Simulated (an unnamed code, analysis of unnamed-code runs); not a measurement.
# Li2CdCl4 (Imma), nudged elastic band: H transfer from Cl to Cl (q = +1)

Aim: the barrier of one jump in Li2CdCl4 (Imma) at charge +1: H transfer from Cl to Cl. The model is a cell of 56 host atoms with 1 H put in; H is the atom that moves.

Method: plane-wave PAW DFT, PBEsol; nudged elastic band between two relaxed defect structures at fixed charge in a uniform background, in the unnamed code.

Report form: the programs' logs are mostly left out.

### Step 1. Starting point

The cell holds 57 atoms: 16 Li, 8 Cd, 32 Cl and 1 H. Cell: a = 12.949 Å, b = 12.809 Å, c = 10.609 Å, α = 66.4°, β = 65.0°, γ = 48.6°. It derives from Li2CdCl4 (space group Imma). Nearest the centre at fractional (0.752, 0.502, 0.498): H57 at 0.46 Å, Cl27 at 1.76 Å, Cl36 at 1.76 Å, Li8 at 1.85 Å, Li11 at 1.85 Å, Cl39 at 3.13 Å, Cl32 at 3.13 Å, Cd20 at 3.21 Å. The cell carries charge +1.

The cell's shortest repeat is 10.6 Å.

### Step 2. Relaxation of the start point, charge +1

The ends come first: from an unrelaxed start the top is counted from too high an energy, and the barrier comes out too low. Small random displacements break the symmetry of the ideal sites, so that the defect can distort if it gains by it. The charge of +1 is set by the electron count, and a uniform background keeps the cell neutral.

Contents of qp1_c56k1s.start/input.yaml:

```yaml
crystal:
  lattice:
    - [0.0, 7.62069283, 10.46883193]
    - [7.38022985, 0.0, 10.46883193]
    - [7.38022985, 7.62069283, 0.0]
  atoms:
    - { symbol: Li, position: [0.1960546, 0.4460546, 0.0539454] }
    - { symbol: Li, position: [0.4460546, 0.6960546, 0.3039454] }
    - { symbol: Li, position: [0.6960546, 0.9460546, 0.5539454] }
    - { symbol: Li, position: [0.9460546, 0.1960546, 0.8039454] }
    - { symbol: Li, position: [0.125, 0.625, 0.625] }
    - { symbol: Li, position: [0.375, 0.875, 0.875] }
    - { symbol: Li, position: [0.625, 0.125, 0.125] }
    - { symbol: Li, position: [0.875, 0.375, 0.375] }
[... 45 atom lines left out ...]
    - { symbol: Cl, position: [0.36301885, 0.38182163, 0.61817837] }
    - { symbol: Cl, position: [0.61301885, 0.63182163, 0.86817837] }
    - { symbol: Cl, position: [0.86301885, 0.88182163, 0.11817837] }
    - { symbol: H, position: [0.721293, 0.53221, 0.46779] }
total_charge: 1
basis:
  ecutwfc: 420
  xc_grid: 2
hamiltonian:
  xc: pbesol
kpoints:
  mp_grid: { grid: [1, 1, 1], shift: [0.25, 0.25, 0.25] }
scf:
  occupations: { method: fixed }
  max_iter: 150
output:
  forces: true
relax:
  f_tol: 0.02
  max_steps: 70
  random_displacement: { amplitude: 0.03, seed: 6794 }
```

Command:

```
dft run input.yaml --threads 32 --pin off --max-ram 84787MiB --backend cuda --events-out ev --progress --plain --runs-dir out --max-vram 78GiB
```

Elapsed: 5.2 s, on 1 × NVIDIA GB200 with 32 threads of Arm Neoverse V2, shared host; peak memory 1.3 GiB.

The steps of the relaxation:

```csv
step,energy less that of the first step (eV),largest force component (eV/Å)
1,0.0000,2.3724
2,-0.8893,1.4727
3,-1.2096,0.3330
4,-1.2495,0.0675
5,-1.2551,0.2847
6,-1.2631,0.0389
7,-1.2648,0.0432
8,-1.2663,0.0215
9,-1.2666,0.0090
```

The atoms that moved most (Å, from the sites as typed, ahead of the random displacement, the mean shift of all atoms taken out):

| atom | dx | dy | dz | length |
| --- | --- | --- | --- | --- |
| Li11 | 0.448 | 0.121 | 0.143 | 0.486 |
| Li8 | -0.448 | 0.122 | 0.142 | 0.485 |
| Li2 | 0.001 | -0.335 | -0.309 | 0.456 |
| Cl36 | 0.000 | -0.254 | -0.028 | 0.255 |
| H57 | 0.000 | 0.157 | -0.167 | 0.230 |
| Cd20 | -0.001 | 0.030 | 0.200 | 0.202 |
| Cl53 | -0.122 | 0.097 | -0.009 | 0.156 |
| Cl55 | 0.122 | 0.096 | -0.009 | 0.156 |

Neighbours of H57 at the end:

```
atom  distance (Å)
Cl27         1.406
Cl36         1.822
 Li8         2.348
Li11         2.349
Cl52         3.063
Cl43         3.065
Cl39         3.280
Cl32         3.280
Cd20         3.339
```

Read from the output:

```
free energy                                                                                       : -102770.2285 eV
r.m.s. move of the farther half of the atoms                                                      : 0.04834 Å
largest move from the ideal geometry of this structure, a common shift of the far atoms taken out : 0.4871 Å
```

The relaxation gained 1.267 eV and ended with a largest force component of 0.0090 eV/Å.

### Step 3. Relaxation of the end point, charge +1

The end point is relaxed in the same cell and settings, so that the two energies compare. Atoms more than 3.2 Å from the middle of the hop start where the first relaxation left them, the nearer ones on or close to their ideal places, with small random displacements.

Contents of qp1_c56k1s.end/input.yaml:

```yaml
crystal:
  lattice:
    - [0.0, 7.62069283, 10.46883193]
    - [7.38022985, 0.0, 10.46883193]
    - [7.38022985, 7.62069283, 0.0]
  atoms:
    - { symbol: Li, position: [0.19923318, 0.44371869, 0.04972511] }
    - { symbol: Li, position: [0.40901921, 0.70278066, 0.2973089] }
[... 1 atom line left out ...]
    - { symbol: Li, position: [0.94174482, 0.19518406, 0.8049713] }
[... 3 atom lines left out ...]
    - { symbol: Li, position: [0.875, 0.375, 0.375] }
[... 2 atom lines left out ...]
    - { symbol: Li, position: [0.625, 0.625, 0.625] }
[... 8 atom lines left out ...]
    - { symbol: Cd, position: [0.76132784, 0.75704053, 0.24285162] }
    - { symbol: Cd, position: [0.00100852, 0.50367649, 0.49633801] }
[... 5 atom lines left out ...]
    - { symbol: Cl, position: [0.63698115, 0.61817837, 0.38182163] }
[... 4 atom lines left out ...]
    - { symbol: Cl, position: [0.9965624, 0.49965379, 0.2534376] }
[... 3 atom lines left out ...]
    - { symbol: Cl, position: [0.86817837, 0.38698115, 0.61301885] }
[... 2 atom lines left out ...]
    - { symbol: Cl, position: [0.74965379, 0.7465624, 0.50034621] }
[... 3 atom lines left out ...]
    - { symbol: Cl, position: [0.50108339, 0.5072306, 0.74915916] }
[... 8 atom lines left out ...]
    - { symbol: Cl, position: [0.75723196, 0.25127853, 0.49239383] }
[... 4 atom lines left out ...]
    - { symbol: H, position: [0.78221, 0.471293, 0.528707] }
total_charge: 1
basis:
  ecutwfc: 420
  xc_grid: 2
hamiltonian:
  xc: pbesol
kpoints:
  mp_grid: { grid: [1, 1, 1], shift: [0.25, 0.25, 0.25] }
scf:
  occupations: { method: fixed }
  max_iter: 150
output:
  forces: true
relax:
  f_tol: 0.02
  max_steps: 70
  random_displacement: { amplitude: 0.01, seed: 6794 }
```

Wall time 4.5 s (1 × NVIDIA GB200 with 32 threads); peak memory 1.3 GiB.

Step by step:

```
step  energy less that of the first step (eV)  largest force component (eV/Å)
   1                                   0.0000                          1.8830
   2                                  -0.7962                          1.4920
   3                                  -1.1164                          0.5441
   4                                  -1.1531                          0.6818
   5                                  -1.1861                          0.0664
   6                                  -1.1917                          0.0423
   7                                  -1.1924                          0.0553
   8                                  -1.1952                          0.0183
   9                                  -1.1952                          0.0183
```

The atoms that moved most (Å, from the sites as typed, ahead of the random displacement):

```csv
atom,dx,dy,dz,length
Li11,0.448,-0.098,0.137,0.479
Li8,-0.447,-0.097,0.134,0.477
Li2,-0.001,0.338,0.249,0.420
Li4,-0.001,0.328,-0.235,0.404
H57,0.000,-0.216,-0.166,0.272
Cl27,-0.001,0.240,-0.035,0.243
Cd21,0.000,-0.008,0.138,0.138
Cd20,0.000,-0.009,-0.130,0.131
```

Neighbours of H57 at the end:

| atom | distance (Å) |
| --- | --- |
| Cl36 | 1.425 |
| Cl27 | 1.776 |
| Li8 | 2.333 |
| Li11 | 2.335 |
| Cl52 | 3.074 |
| Cl43 | 3.076 |
| Cl32 | 3.267 |
| Cl39 | 3.269 |

Read from the output:

| Quantity | Value |
| --- | --- |
| free energy | -102770.2263 eV |
| r.m.s. move of the farther half of the atoms | 0.04613 Å |
| largest move from the ideal geometry of this structure, a common shift of the far atoms taken out | 0.4807 Å |

The relaxation gained 1.195 eV and ended with a largest force component of 0.018 eV/Å. The end lies 0.002 eV above the start.

### Step 4. Nudged elastic band, charge +1

3 movable images are laid between the ends on a pair-potential path, which keeps atoms from colliding in the first guess. Each image feels the true force across the path and a spring force along it. The highest image is set to climb to the top of the path.

This step: plane-wave PAW DFT, PBEsol; nudged elastic band between two relaxed defect structures at fixed charge in a uniform background.

Contents of qp1_c56k1s.neb/input.yaml:

```yaml
crystal:
  lattice:
    - [0.0, 7.62069283, 10.46883193]
    - [7.38022985, 0.0, 10.46883193]
    - [7.38022985, 7.62069283, 0.0]
  atoms:
    - { symbol: Li, position: [0.19920632, 0.44443423, 0.04928333] }
    - { symbol: Li, position: [0.40899235, 0.70349621, 0.29686712] }
    - { symbol: Li, position: [0.6926096, 0.95098192, 0.55594641] }
    - { symbol: Li, position: [0.94171796, 0.19589961, 0.80452952] }
    - { symbol: Li, position: [0.12353474, 0.6237464, 0.62811995] }
    - { symbol: Li, position: [0.36763602, 0.88084465, 0.87951676] }
    - { symbol: Li, position: [0.62354458, 0.1287868, 0.12215687] }
    - { symbol: Li, position: [0.91985571, 0.34365788, 0.34596896] }
    - { symbol: Li, position: [0.12776715, 0.12069935, 0.11951547] }
    - { symbol: Li, position: [0.37512192, 0.37215992, 0.37656278] }
    - { symbol: Li, position: [0.60913307, 0.65448194, 0.6565271] }
    - { symbol: Li, position: [0.8742258, 0.87814717, 0.87148854] }
    - { symbol: Li, position: [0.0565993, 0.80444048, 0.19572726] }
    - { symbol: Li, position: [0.3100576, 0.05201569, 0.44618402] }
    - { symbol: Li, position: [0.55421815, 0.30614215, 0.69409599] }
    - { symbol: Li, position: [0.80802348, 0.55388785, 0.94824092] }
    - { symbol: Cd, position: [-0.00221187, -0.0016005, 0.50156519] }
    - { symbol: Cd, position: [0.24955665, 0.25000434, 0.75032188] }
    - { symbol: Cd, position: [0.49744377, 0.49870158, 0.00188003] }
    - { symbol: Cd, position: [0.76130098, 0.75775608, 0.24240984] }
    - { symbol: Cd, position: [0.00098166, 0.50439204, 0.49589623] }
    - { symbol: Cd, position: [0.24736671, 0.75032642, 0.75485038] }
    - { symbol: Cd, position: [0.50053805, 0.00218875, -0.00195939] }
    - { symbol: Cd, position: [0.75227788, 0.24537507, 0.25001588] }
    - { symbol: Cl, position: [0.13295942, 0.12138119, 0.87892536] }
    - { symbol: Cl, position: [0.38571471, 0.36648243, 0.13277865] }
    - { symbol: Cl, position: [0.63860245, 0.61276349, 0.38745723] }
    - { symbol: Cl, position: [0.88470378, 0.86753898, 0.63380373] }
    - { symbol: Cl, position: [0.24373382, 0.74762853, 0.50961278] }
    - { symbol: Cl, position: [0.49523382, 0.99908264, 0.75479037] }
    - { symbol: Cl, position: [0.74552569, 0.25223472, 0.00226269] }
    - { symbol: Cl, position: [0.99501831, 0.50170732, 0.25204542] }
    - { symbol: Cl, position: [0.11552597, 0.63823195, 0.86427688] }
    - { symbol: Cl, position: [0.36730773, 0.88920945, 0.11102661] }
    - { symbol: Cl, position: [0.61779481, 0.13592769, 0.36208338] }
    - { symbol: Cl, position: [0.84988593, 0.40250806, 0.59782643] }
    - { symbol: Cl, position: [0.24861486, 0.24587088, 0.00077961] }
    - { symbol: Cl, position: [0.50041705, 0.49101769, 0.25226189] }
    - { symbol: Cl, position: [0.74810533, 0.74866246, 0.49810684] }
    - { symbol: Cl, position: [0.99949301, 0.9985093, 0.74758737] }
    - { symbol: Cl, position: [0.00263062, 0.00193008, 0.25026024] }
    - { symbol: Cl, position: [0.24348737, 0.25626437, 0.50080477] }
    - { symbol: Cl, position: [0.50105653, 0.50794615, 0.74871738] }
    - { symbol: Cl, position: [0.7496802, 0.75262984, 1.00693768] }
    - { symbol: Cl, position: [0.13310569, 0.61460032, 0.38576127] }
    - { symbol: Cl, position: [0.37848532, 0.86616623, 0.6412631] }
    - { symbol: Cl, position: [0.63182586, 0.11432987, 0.88595205] }
    - { symbol: Cl, position: [0.88566015, 0.35894458, 0.1341931] }
    - { symbol: Cl, position: [-0.00010212, 0.49998022, 0.74365174] }
    - { symbol: Cl, position: [0.25425477, 0.75047595, 0.99789411] }
    - { symbol: Cl, position: [0.50884625, -0.00627701, 0.24709169] }
    - { symbol: Cl, position: [0.7572051, 0.25199408, 0.49195205] }
    - { symbol: Cl, position: [0.12691896, 0.11700959, 0.36673861] }
    - { symbol: Cl, position: [0.36196877, 0.38107928, 0.61922142] }
    - { symbol: Cl, position: [0.61033715, 0.63353925, 0.88326145] }
    - { symbol: Cl, position: [0.86831759, 0.88994638, 0.11030855] }
    - { symbol: H, position: [0.72332521, 0.51410897, 0.48617565] }
total_charge: 1
basis:
  ecutwfc: 420
  xc_grid: 2
hamiltonian:
  xc: pbesol
kpoints:
  mp_grid: { grid: [1, 1, 1], shift: [0.25, 0.25, 0.25] }
scf:
  occupations: { method: fixed }
  max_iter: 150
output:
  forces: true
neb:
  images: 3
  f_tol: 0.04
  climbing: true
  initial_path: idpp
  max_iterations: 45
  order_check: false
  final_atoms:
    - { symbol: Li, position: [0.19979248, 0.44361451, 0.05020365] }
    - { symbol: Li, position: [0.4429302, 0.69311708, 0.30701992] }
[... 1 atom line left out ...]
    - { symbol: Li, position: [0.95185762, 0.16306962, 0.83717538] }
[... 3 atom lines left out ...]
    - { symbol: Li, position: [0.90510439, 0.35817289, 0.33140229] }
[... 2 atom lines left out ...]
    - { symbol: Li, position: [0.59453319, 0.66901733, 0.64192115] }
[... 8 atom lines left out ...]
    - { symbol: Cd, position: [0.75431947, 0.75206531, 0.24800355] }
    - { symbol: Cd, position: [0.00689312, 0.51146892, 0.4887229] }
[... 5 atom lines left out ...]
    - { symbol: Cl, position: [0.65095331, 0.6013805, 0.3986803] }
[... 4 atom lines left out ...]
    - { symbol: Cl, position: [0.99754205, 0.4988781, 0.25472251] }
[... 3 atom lines left out ...]
    - { symbol: Cl, position: [0.8592191, 0.39141846, 0.6087873] }
[... 2 atom lines left out ...]
    - { symbol: Cl, position: [0.75072512, 0.74590031, 0.50076627] }
[... 3 atom lines left out ...]
    - { symbol: Cl, position: [0.50030152, 0.50767877, 0.74942041] }
[... 8 atom lines left out ...]
    - { symbol: Cl, position: [0.75699976, 0.25116045, 0.49212643] }
[... 4 atom lines left out ...]
    - { symbol: H, position: [0.75989471, 0.47820837, 0.52196883] }
```

Elapsed: 6.9 s, on 1 × NVIDIA GB200 with 32 threads; peak memory 2.2 GiB; 26 s of CPU time.

The path, image by image:

| image | path (Å) | energy (eV) | H57: x, y, z (Å) |
| --- | --- | --- | --- |
| 0 | 0.000 | 0.0000 | 7.382, 9.217, 12.954 |
| 1 | 0.258 | 0.0033 | 7.382, 9.365, 12.995 |
| 2 | 0.515 | 0.0078 | 7.381, 9.500, 13.010 |
| 3 | 0.765 | 0.0061 | 7.381, 9.628, 13.000 |
| 4 | 1.014 | 0.0022 | 7.382, 9.769, 12.961 |

Read from the output:

| Property | Result |
| --- | --- |
| free energy | -102770.2207 eV |
| barrier forward | 0.007846 eV |
| barrier backward | 0.005607 eV |
| end less start | 0.002239 eV |
| hop length | 0.5515 Å |

Track of the atom that was set to move:

| image | x (Å) | y (Å) | z (Å) | nearest neighbour | distance (Å) |
| --- | --- | --- | --- | --- | --- |
| 0 | 7.382 | 9.217 | 12.95 | Cl | 1.406 |
| 1 | 7.382 | 9.365 | 12.99 | Cl | 1.467 |
| 2 | 7.381 | 9.5 | 13.01 | Cl | 1.551 |
| 3 | 7.381 | 9.628 | 13 | Cl | 1.495 |
| 4 | 7.382 | 9.769 | 12.96 | Cl | 1.425 |

The band met its tolerance of 0.04 eV/Å after 4 iterations, with image 2 on top (the start counts as 0). H57, which moves farthest between the ends, has 1 Cl at 1.41 Å nearest at the start and 2 Cl at 1.55 to 1.58 Å at the top.

### Step 5. Summary of results

```json
{"barrier forward": "0.01 eV", "barrier backward": "0.01 eV", "end less start": "0.00 eV", "hop length": "0.55 Å", "band iterations, as the log counts them": "4"}
```

The top of the band lies 0.01 eV above the start and 0.01 eV above the end. For hydrogen, zero-point energy and tunnelling change the rate much, so no rate follows from this barrier alone. The order of the top as a saddle was not checked for all atoms, so a bent path could be lower. No image-charge correction is applied; it largely cancels along a path if the charge stays localised alike. Limits: one k-point off the zone centre stands for the whole zone; spin–orbit coupling, which can matter with heavy atoms, is left out.

[Logs are printed without paths, hosts, clocks, repeated set-up lines and the standing remarks that a program may print on its own settings, such as how far it seeks lower states.]

[Hosts, paths, dates, database ids (printed as entryN), source tags and the programs' standing remarks are cut or masked in the printed files.]
